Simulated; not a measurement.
# Calculated records

**Glassy 76SiO2-24MgO (mol %) (94 atoms): from LDA to hybrid functionals**

The cell holds 94 atoms: 26 Si, 8 Mg and 60 O. Cell: a = 10.793 Å, b = 10.793 Å, c = 10.793 Å, α = 90.0°, β = 90.0°, γ = 90.0°. 94 atoms (26 Si, 8 Mg, 60 O) placed at random at 2.34 g/cm^3, melted at 4000 K for 10 ps at fixed volume with the Morse and Coulomb pair potential with partial charges (Pedone, Malavasi, Menziani, Cormack and Segre, J. Phys. Chem. B 110, 11780 (2006)). Quenched from 4000 K to 300 K at 50 K/ps and fixed volume, held 10 ps at zero pressure.

* method: Kohn-Sham DFT, PBE, PAW (set soft_2), plane waves (and 6 further levels or steps)
* program: unnamed code
* settings of one run: cutoff 420 eV, 1×1×1 k-mesh, fixed occupations, threads 4, repeats 1×1×1, PAW set soft 2
* cost: 8 runs, 7.3 min in all on 4 threads of Intel Xeon 6975P-C (Granite Rapids), shared host (the runs of this entry)
* notes: One k-point samples the zone, so gaps and level spacings can miss the band edges. Between filled and empty levels lie 2.26 eV (at Γ alone); a semilocal functional tends to put such gaps too low. In a disordered cell it changes from sample to sample, and tail or defect levels can set it. The pressure of 3.4 GPa is that of one thermal frame, in which the classical model’s bond lengths enter as well as the volume, without the kinetic term.
* free energy per atom: -702.7815 eV/atom
* pressure: 3.423 GPa
* r.m.s. force component: 1.265 eV/Å
* spacing of highest filled and lowest empty level: 2.259 eV
* wall time of the 8 DFT runs: 7.3 min

In order of size, the gap is 2.12 eV (LDA), 2.20 eV (PBEsol), 2.26 eV (PBE), 2.80 eV (r2SCAN), 3.87 eV (HSE06), 4.22 eV (B3LYP) and 4.63 eV (PBE0). Among the changes of functional, dispersion, potentials or spin set against this reference, functional PBE0 moves the forces most, by 165 meV/Å r.m.s. (13 %).

[Hosts, paths, dates, database ids (printed as entryN), source tags and the programs' standing remarks are cut or masked in the printed files.]
